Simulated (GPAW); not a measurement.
Planning a run of GPAW 26.7.0 on HgS (Cinnabar). The input:

```python
import json
import numpy as np
from gpaw.mpi import world
from gpaw.response.g0w0 import G0W0

gw = G0W0('full.gpw',
    filename='gw',
    kpts=[0],
    bands=(34, 38),
    ecut=30,
    nbands=52,
    integrate_gamma='WS',
    ppa=True,
    xc='rALDA',
    fxc_mode='GWG')
gw.calculate()
res = {mode: {k: v for k, v in r.items() if k != 'sigma_eskwn'}
       for mode, r in gw.all_results.items()}

if world.rank == 0:
    with open('result.json', 'w') as f:
        json.dump(res, f, default=lambda x: x.tolist())
```

```sh
mpirun -n 4 gpaw python run.py
```

The stored states that it reads are on a 3×3×2 mesh. Symmetry: P3_221, No. 154, trigonal system. The conventional cell has a = 4.145 Å, b = 4.145 Å, c = 9.496 Å, α = 90.00°, β = 90.00°, γ = 120.00°. Nearest to Hg lie 2 S at 2.37 Å. Nearest to S lie 2 Hg at 2.37 Å. Farther neighbours and most contacts between anions are not listed.

Q: How long will it take on 4 MPI ranks of Arm Neoverse V1, shared host, and how much memory?

It took 36 s; on shared hardware allow 18 s to 72 s. Peak host memory was 2.1 GiB.

The screening grows as filled bands × empty bands × pairs of k points, times the square of the screening basis for the matrix.

[Paths, hosts, dates, memory and timing lines, banners, echoed tables and standing remarks are left out of the program output.]

[Logs are printed without paths, hosts, clocks, repeated set-up lines and the standing remarks that a program may print on its own settings, such as how far it seeks lower states.]

[Runs of the session that timed out or met a known fault of the program may be left out.]

[Hosts, paths, dates, database ids (printed as entryN), source tags and the programs' standing remarks are cut or masked in the printed files.]
